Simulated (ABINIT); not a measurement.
An input for ABINIT 10.8.3 (Rb2Te (Fm-3m)):

```
acell 3*1.0 Angstrom
rprim 
  0.000000000000 4.281104429000 4.281104429000
  4.281104429000 0.000000000000 4.281104429000
  4.281104429000 4.281104429000 -0.000000000000
ntypat 2
znucl 37 52
natom 3
typat 1 1 2
xred 
  0.250000000000 0.250000000000 0.250000000000
  0.750000000000 0.750000000000 0.750000000000
  0.000000000000 0.000000000000 0.000000000000
pp_dirpath "pseudos"
pseudos "Rb.upf, Te.upf"
ecut 39
ngkpt 4 4 4
nshiftk 1
shiftk 0 0 0
kptopt 1
chksymbreak 0
nband 26
occopt 1
tolvrs 1e-10
nstep 60
prtwf 0
optforces 0
optstress 0
indata_prefix "in"
outdata_prefix "out"
tmpdata_prefix "tmp"
```

```sh
OMP_NUM_THREADS=1 mpirun -n 8 abinit run.abi > log
```

Q: How long will it take on 8 MPI ranks of Arm Neoverse N1, shared host, and how much memory?

It took 40 s; on shared hardware allow 20 s to 81 s. Peak host memory was 1.2 GiB.

[Paths, hosts, dates, memory and timing lines, banners, echoed tables and standing remarks are left out of the program output.]

[Logs are printed without paths, hosts, clocks, repeated set-up lines and the standing remarks that a program may print on its own settings, such as how far it seeks lower states.]

[Runs of the session that timed out or met a known fault of the program may be left out.]

[Hosts, paths, dates, database ids (printed as entryN), source tags and the programs' standing remarks are cut or masked in the printed files.]

[G0W0 gaps are taken among the corrected bands and points alone; a level outside them can change the order at an edge.]

[Where the unnamed code stands beside ABINIT at settings called matched, ABINIT's density can come from a denser mesh and the files from another edition; pairs whose starting gaps differed by over 0.03 eV were left out, so agreement reads better than it is.]
